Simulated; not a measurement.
# Optical spectrum of Zr, level by level

Aim: to see which settings the spectrum of Zr depends on, and what each costs.

Program: an electronic-structure code. Level of theory: DFT, PBE, plane-wave PAW, default files, scalar-relativistic, independent-particle optical response without local fields. Results are calculated unless marked as measured.

## Step 1: The starting structure

The structure is hexagonal, space group P6_3/mmc (No. 194). Conventional cell: a = 3.232 Å, b = 3.232 Å, c = 5.147 Å, α = 90.00°, β = 90.00°, γ = 120.00°. Nearest to Zr lie 12 Zr at 3.18 to 3.23 Å.

## Step 2: Spectrum

With the density converged, the vertical transitions are summed over the zone.

File input.yaml:

```yaml
crystal:
  lattice:
    - [3.232, 0.0, 0.0]
    - [-1.616, 2.798994105, 0.0]
    - [0.0, 0.0, 5.147]
  atoms:
    - { symbol: Zr, position: [0.6666666667, 0.3333333333, 0.75] }
    - { symbol: Zr, position: [0.3333333333, 0.6666666667, 0.25] }
kpoints:
  mp_grid: { grid: [10, 10, 6] }
scf:
  occupations: { method: fermi_dirac, width: 0.05 }
hamiltonian:
  xc: pbe
  pseudopotentials: { kind: paw }
output:
  optics:
    e_range: [0, 20]
    de: 0.05
    sigma: 0.1
    drude_damping: 0.1
    nscf_kmesh: { grid: [12, 12, 7] }
    bands: { spectra_wanted_up_to: 20 }
```

On the command line:

```
> dft run input.yaml --threads 4 --pin off --max-ram 8192MiB --backend cpu --events-out ev --progress --plain --runs-dir out
```

Numbers of over 12 decimals in the logs are rounded to 6 here.

The program printed:

```text
[...]
Crystal: 2 atoms, lattice volume = 46.562 Å³
Basis set: ecut = 420 eV, 929 PW (Γ)
Bands: 16, of which v1, the nominal top of the filled ones, is band 12 counted from 1 (11 counted from 0)
[...]
Space group: P63/mmc (ITA 194), of the structure as read, at distance tolerance 3.6e-5 Å
k-points: 56 of 600
[...]
SCF 1 converged in 8 iterations: F = -8367.680376 eV  dr2 = 7.76e-13
[...]
SCF converged after 8 iterations
Free energy (F): -8367.680376 eV
[...]
Fermi energy:    14.003321 eV
[...]
(head of the table of spectra)
# intraband_term = drude
# n_periodic_directions = 3
# eps1_interband_at_0(xx yy zz xy xz yz) = 133.770629 133.770629 121.882474 0.000000 0.000000 -0.000000
# eps1_interband_at_0_completed(xx yy zz) = 133.797103 133.797103 121.909783
# k_sum = mesh_cells
# eps2_relative_error = 0.0028
# drude_weight_relative_error = 0.0074
# eps1_interband_at_0_relative_error = 0.0079
# f_sum_interband_n_eff(xx yy zz) = 19.926100 19.926100 19.821129
# f_sum_interband_n_eff_momentum_only(xx yy zz) = 17.809514 17.809514 17.689343
# fermi_ev = 14.013163
# fermi_mp_grid = 12 12 7
# fermi_mp_shift = 0 0 0
# occupation_method = fermi_dirac
# smearing_width_ev = 5e-2
# drude_damping_ev = 1e-1
# drude_plasma_energy_squared_ev2(xx yy zz xy xz yz) = 15.512486 15.512486 18.034373 -0.000000 0.000000 -0.000000
# drude_plasma_energy_ev(xx yy zz) = 3.938589 3.938589 4.246690
# f_sum_intraband_n_eff(xx yy zz) = 0.523835 0.523835 0.608995
# f_sum_n_eff(xx yy zz) = 20.449935 20.449935 20.430124 of n_electrons = 24.000000
```

Elapsed: 27 s, on 4 threads of Arm Neoverse V1, shared host; peak memory 1 GiB; 1.7 min of CPU time.

Read-outs, printed or worked out from the files:

| Quantity | Value |
| --- | --- |
| main peak of the optical conductivity above 1 eV, first axis | 1.971 eV |
| centre of weight of the strongest loss peak in the window | 16.41 eV |
| Drude plasma energy, first axis | 3.939 eV |
| bands summed | 38 |
| spectra valid up to | 25.56 eV |
| program's estimate of the k-sum error in Im epsilon | 0.28 % |
| electrons in the f-sum | 20.45 |

The Im ε has structure finer than the step of the table below, so its rows give means over 1 eV, whole bins alone (the curve runs from 0.3 to 20 eV). Peaks (eV: height): E ∥ x or y 0.7: 65.4; E ∥ z 0.6: 122, 1.1: 69.5.

Table of Im ε by photon energy; means over each step:

```csv
photon energy (eV),E ∥ x or y,E ∥ z
1,50.4,75.9
2,31.3,30.4
3,16.3,14.1
4,10.2,10.2
5,7.61,6.85
6,3.09,4.01
7,1.94,2.70
8,3.60,1.75
9,1.81,1.04
10,2.90,2.94
11,1.75,2.26
12,1.37,1.13
13,0.984,0.770
14,0.854,0.978
15,0.636,0.541
16,0.426,0.376
17,0.310,0.233
18,0.186,0.217
19,0.179,0.239
```

## Step 3: Functional LDA

The cell stays as it is, so only the potential changes with the functional.

This step: DFT, LDA, plane-wave PAW, default files, scalar-relativistic, independent-particle optical response without local fields.

input.yaml, as its differences from that of step 2:

```diff
@@ -13,3 +13,3 @@
 hamiltonian:
-  xc: pbe
+  xc: lda
   pseudopotentials: { kind: paw }
```

The program printed:

```text
[...]
Crystal: 2 atoms, lattice volume = 46.562 Å³
Basis set: ecut = 420 eV, 929 PW (Γ)
Bands: 16, of which v1, the nominal top of the filled ones, is band 12 counted from 1 (11 counted from 0)
[...]
k-points: 56 of 600
[...]
SCF 1 converged in 8 iterations: F = -8154.876898 eV  dr2 = 6.59e-12
[...]
SCF converged after 8 iterations
Free energy (F): -8154.876898 eV
[...]
Fermi energy:    13.729973 eV
[...]
(head of the table of spectra)
# intraband_term = drude
# n_periodic_directions = 3
[...]
# eps1_interband_at_0_completed(xx yy zz) = 139.139713 139.139713 131.889764
# k_sum = mesh_cells
# eps2_relative_error = 0.0030
# drude_weight_relative_error = 0.0079
# eps1_interband_at_0_relative_error = 0.0090
# f_sum_interband_n_eff(xx yy zz) = 19.920056 19.920056 19.818284
# f_sum_interband_n_eff_momentum_only(xx yy zz) = 17.864914 17.864914 17.741640
# fermi_ev = 13.738113
# fermi_mp_grid = 12 12 7
# fermi_mp_shift = 0 0 0
# occupation_method = fermi_dirac
# smearing_width_ev = 5e-2
# drude_damping_ev = 1e-1
[...]
# drude_plasma_energy_ev(xx yy zz) = 3.964906 3.964906 4.257160
# f_sum_intraband_n_eff(xx yy zz) = 0.530858 0.530858 0.612002
# f_sum_n_eff(xx yy zz) = 20.450914 20.450914 20.430286 of n_electrons = 24.000000
```

It took 26 s on 4 threads; peak memory 1 GiB.

Numbers from this step:

| Quantity | Value |
| --- | --- |
| main peak of the optical conductivity above 1 eV, first axis | 1.900 eV |
| centre of weight of the strongest loss peak in the window | 16.38 eV |
| Drude plasma energy, first axis | 3.965 eV |
| spectra valid up to | 25.52 eV |
| program's estimate of the k-sum error in Im epsilon | 0.3 % |

The Im ε, E ∥ x or y has structure finer than the step of the table below, so its rows give means over 0.5 eV, whole bins alone (the curve runs from 0.3 to 20 eV). Peaks (eV: height): base run 0.70: 65.4; functional LDA 0.65: 70.3.

The runs together, line E ∥ x or y. Im ε, E ∥ x or y against photon energy; means over each step:

```csv
photon energy (eV),base run,functional LDA
1.0,52.9,56.3
1.5,35.9,37.4
2.0,32.5,32.4
2.5,23.9,23.5
3.0,15.3,15.2
3.5,11.7,11.6
4.0,9.84,9.90
4.5,9.88,9.96
5.0,7.54,7.49
5.5,5.03,4.80
6.0,3.00,2.88
6.5,1.95,1.92
7.0,1.92,1.93
7.5,2.62,2.92
8.0,4.32,4.16
8.5,2.27,2.17
9.0,1.53,1.74
9.5,2.69,2.83
10.0,2.98,2.72
10.5,2.34,2.20
11.0,1.67,1.55
11.5,1.44,1.36
12.0,1.40,1.33
12.5,1.26,1.20
13.0,0.981,1.01
13.5,0.718,0.704
14.0,0.898,0.871
14.5,0.816,0.834
15.0,0.638,0.645
15.5,0.502,0.496
16.0,0.418,0.419
16.5,0.377,0.376
17.0,0.306,0.306
17.5,0.250,0.252
18.0,0.174,0.174
18.5,0.161,0.163
19.0,0.184,0.186
19.5,0.189,0.194
```

The conductivity's main peak above 1 eV goes from 1.97 to 1.90 eV, the Drude plasma energy along the first axis goes from 3.94 to 3.96 eV and the centre of weight of the strongest loss peak stays at 16.4 eV, at about the same cost.

## Step 4: Functional r2SCAN

r2SCAN is a meta-GGA; through the kinetic-energy density it tends to open gaps somewhat over a GGA.

This step: DFT, r2SCAN, plane-wave PAW, default files, scalar-relativistic, independent-particle optical response without local fields.

input.yaml, as its differences from that of step 3:

```diff
@@ -13,3 +13,3 @@
 hamiltonian:
-  xc: lda
+  xc: r2scan
   pseudopotentials: { kind: paw }
```

The program printed:

```text
[...]
Crystal: 2 atoms, lattice volume = 46.562 Å³
Basis set: ecut = 500 eV, 1165 PW (Γ), exchange–correlation on 96×96×160 points (64 copies of the dense FFT grid, shifted against one another)
Bands: 16, of which v1, the nominal top of the filled ones, is band 12 counted from 1 (11 counted from 0)
[...]
k-points: 56 of 600
[...]
SCF 1 converged in 9 iterations: F = -8390.049878 eV  dr2 = 5.49e-12
[...]
SCF converged after 9 iterations
Free energy (F): -8390.049878 eV
[...]
Fermi energy:    14.046679 eV
[...]
(head of the table of spectra)
# intraband_term = drude
# n_periodic_directions = 3
[...]
# eps1_interband_at_0_completed(xx yy zz) = 108.858085 108.858085 93.150582
# k_sum = mesh_cells
# eps2_relative_error = 0.0021
# drude_weight_relative_error = 0.0049
# eps1_interband_at_0_relative_error = 0.0091
# f_sum_interband_n_eff(xx yy zz) = 20.852973 20.852973 20.730868
# f_sum_interband_n_eff_momentum_only(xx yy zz) = 17.032521 17.032521 16.902525
# fermi_ev = 14.060618
# fermi_mp_grid = 12 12 7
# fermi_mp_shift = 0 0 0
# occupation_method = fermi_dirac
# smearing_width_ev = 5e-2
# drude_damping_ev = 1e-1
[...]
# drude_plasma_energy_ev(xx yy zz) = 3.987677 3.987677 4.353994
# f_sum_intraband_n_eff(xx yy zz) = 0.536974 0.536974 0.640160
# f_sum_n_eff(xx yy zz) = 21.389947 21.389947 21.371028 of n_electrons = 24.000000
```

Wall time 37 s (4 threads); peak memory 1.2 GiB; 2.4 min of CPU time.

Numbers from this step:

| Quantity | Value |
| --- | --- |
| main peak of the optical conductivity above 1 eV, first axis | 2.239 eV |
| centre of weight of the strongest loss peak in the window | 17.12 eV |
| Drude plasma energy, first axis | 3.988 eV |
| spectra valid up to | 26.90 eV |
| program's estimate of the k-sum error in Im epsilon | 0.21 % |
| electrons in the f-sum | 21.39 |

The Im ε, E ∥ x or y has structure finer than the step of the table below, so its rows give means over 0.5 eV, whole bins alone (the curve runs from 0.3 to 20 eV). Peaks (eV: height): base run 0.70: 65.4; functional r2SCAN 0.80: 49.0.

The runs together, line E ∥ x or y. Table of Im ε, E ∥ x or y by photon energy; means over each step:

```csv
photon energy (eV),base run,functional r2SCAN
1.0,52.9,42.8
1.5,35.9,32.8
2.0,32.5,29.4
2.5,23.9,26.1
3.0,15.3,18.0
3.5,11.7,12.2
4.0,9.84,9.81
4.5,9.88,9.00
5.0,7.54,8.57
5.5,5.03,6.61
6.0,3.00,4.44
6.5,1.95,2.61
7.0,1.92,1.83
7.5,2.62,1.88
8.0,4.32,2.41
8.5,2.27,4.39
9.0,1.53,2.26
9.5,2.69,1.16
10.0,2.98,2.16
10.5,2.34,3.37
11.0,1.67,2.57
11.5,1.44,1.94
12.0,1.40,1.56
12.5,1.26,1.49
13.0,0.981,1.34
13.5,0.718,1.05
14.0,0.898,0.710
14.5,0.816,0.811
15.0,0.638,0.866
15.5,0.502,0.659
16.0,0.418,0.554
16.5,0.377,0.456
17.0,0.306,0.383
17.5,0.250,0.345
18.0,0.174,0.278
18.5,0.161,0.221
19.0,0.184,0.162
19.5,0.189,0.152
```

The conductivity's main peak above 1 eV goes from 1.97 to 2.24 eV, the Drude plasma energy along the first axis goes from 3.94 to 3.99 eV and the centre of weight of the strongest loss peak goes from 16.4 to 17.1 eV, at 1.3 times the base run's time.

## Step 5: Spin-orbit coupling

Does spin-orbit coupling matter here? It needs spinor wave functions, so it costs several times more.

This step: DFT, PBE, plane-wave PAW, default files, with spin-orbit coupling, independent-particle optical response without local fields.

input.yaml, as its differences from that of step 4:

```diff
@@ -13,4 +13,7 @@
 hamiltonian:
-  xc: r2scan
-  pseudopotentials: { kind: paw }
+  xc: pbe
+  pseudopotentials: { kind: paw_fr }
+magnetization:
+  noncollinear: true
+  spin_orbit: true
 output:
```

The program printed:

```text
[...]
Crystal: 2 atoms, lattice volume = 46.562 Å³
Basis set: ecut = 420 eV, 929 PW (Γ)
Bands: 32, of which v1, the nominal top of the filled ones, is band 24 counted from 1 (23 counted from 0)
[...]
k-points: 56 of 600
[...]
SCF 1 converged in 9 iterations: F = -8369.387164 eV  dr2 = 1.42e-12
[...]
SCF converged after 9 iterations
Magnetization: |M| = 0.0000 μB,  M = (+0.0000, +0.0000, +0.0000) μB
[...]
Free energy (F): -8369.387164 eV
[...]
Fermi energy:    14.002381 eV
[...]
(head of the table of spectra)
# intraband_term = drude
# n_periodic_directions = 3
[...]
# eps1_interband_at_0_completed(xx yy zz) = 147.876426 147.876426 226.025471
# k_sum = mesh_cells
# eps2_relative_error = 0.0027
# drude_weight_relative_error = 0.0105
# eps1_interband_at_0_relative_error = 0.0186
# f_sum_interband_n_eff(xx yy zz) = 19.935510 19.935510 19.842428
# f_sum_interband_n_eff_momentum_only(xx yy zz) = 17.815513 17.815513 17.698869
# fermi_ev = 14.011998
# fermi_mp_grid = 12 12 7
# fermi_mp_shift = 0 0 0
# occupation_method = fermi_dirac
# smearing_width_ev = 5e-2
# drude_damping_ev = 1e-1
[...]
# drude_plasma_energy_ev(xx yy zz) = 3.911553 3.911553 4.178386
# f_sum_intraband_n_eff(xx yy zz) = 0.516668 0.516668 0.589563
# f_sum_n_eff(xx yy zz) = 20.452177 20.452177 20.431991 of n_electrons = 24.000000
```

Wall time 4.7 min (4 threads); peak memory 2.2 GiB; 18 min of CPU time.

Read-outs, printed or worked out from the files:

- main peak of the optical conductivity above 1 eV, first axis: 1.980 eV
- centre of weight of the strongest loss peak in the window: 16.42 eV
- Drude plasma energy, first axis: 3.912 eV
- bands summed: 76
- spectra valid up to: 25.56 eV
- program's estimate of the k-sum error in Im epsilon: 0.27 %
- electrons in the f-sum: 20.45

The Im ε, E ∥ x or y has structure finer than the step of the table below, so its rows give means over 0.5 eV, whole bins alone (the curve runs from 0.3 to 20 eV). Peaks (eV: height): base run 0.70: 65.4; spin-orbit coupling 0.70: 65.3.

The runs together, line E ∥ x or y. Im ε, E ∥ x or y against photon energy; means over each step:

```csv
photon energy (eV),base run,spin-orbit coupling
1.0,52.9,52.8
1.5,35.9,35.7
2.0,32.5,32.5
2.5,23.9,23.9
3.0,15.3,15.3
3.5,11.7,11.7
4.0,9.84,9.83
4.5,9.88,9.84
5.0,7.54,7.54
5.5,5.03,5.05
6.0,3.00,3.02
6.5,1.95,1.96
7.0,1.92,1.93
7.5,2.62,2.62
8.0,4.32,4.32
8.5,2.27,2.28
9.0,1.53,1.54
9.5,2.69,2.67
10.0,2.98,2.99
10.5,2.34,2.34
11.0,1.67,1.67
11.5,1.44,1.44
12.0,1.40,1.39
12.5,1.26,1.26
13.0,0.981,0.979
13.5,0.718,0.722
14.0,0.898,0.899
14.5,0.816,0.816
15.0,0.638,0.641
15.5,0.502,0.504
16.0,0.418,0.418
16.5,0.377,0.378
17.0,0.306,0.307
17.5,0.250,0.250
18.0,0.174,0.174
18.5,0.161,0.162
19.0,0.184,0.184
19.5,0.189,0.189
```

The conductivity's main peak above 1 eV goes from 1.97 to 1.98 eV, the Drude plasma energy along the first axis goes from 3.94 to 3.91 eV and the centre of weight of the strongest loss peak stays at 16.4 eV, at 10 times the base run's time.

## Step 6: The ladder

Times are for 4 threads of Arm Neoverse V1, shared host. The series side by side:

```csv
no.,run,"main peak of the optical conductivity above 1 eV, first axis (eV)","Drude plasma energy, first axis (eV)",centre of weight of the strongest loss peak in the window (eV),time,memory (GiB)
1,spectrum,1.971,3.939,16.41,27 s,1.0
2,functional LDA,1.900,3.965,16.38,26 s,1.0
3,functional r2SCAN,2.239,3.988,17.12,37 s,1.2
4,spin-orbit coupling,1.980,3.912,16.42,4.7 min,2.2
```

## Step 7: Results

| Quantity | Value |
| --- | --- |
| main peak of the optical conductivity above 1 eV, first axis | 1.97 eV |
| Drude plasma energy, first axis | 3.94 eV |
| centre of weight of the strongest loss peak in the window, first axis | 16.4 eV |

**Reading.** The Drude plasma energy along the first axis moves most in “functional r2SCAN” (+1 %). It changes by under 1 % in “spin-orbit coupling” and “functional LDA”. Along x the bare Drude plasma energy is 3.9 eV; Re ε first rises through zero at 0.49 eV, far lower, because interband transitions screen the carriers. Im ε is 45 there, so the loss peak at that energy is weak. In the base run ε includes the program's bounded estimate of what the bands above those summed add. The carriers' damping of 0.1 eV is typed, not computed; at 0.8 eV the carriers give 5 % of Im ε along the first axis; the rest comes from the sum over bands, which at low energy also holds close bands and the noise of the mesh. The Fermi-Dirac width of 0.05 eV acts as an electron temperature of 580 K in the carriers' term.

[Logs are printed without paths, hosts, clocks, repeated set-up lines and the standing remarks that a program may print on its own settings, such as how far it seeks lower states.]

[Hosts, paths, dates, database ids (printed as entryN), source tags and the programs' standing remarks are cut or masked in the printed files.]
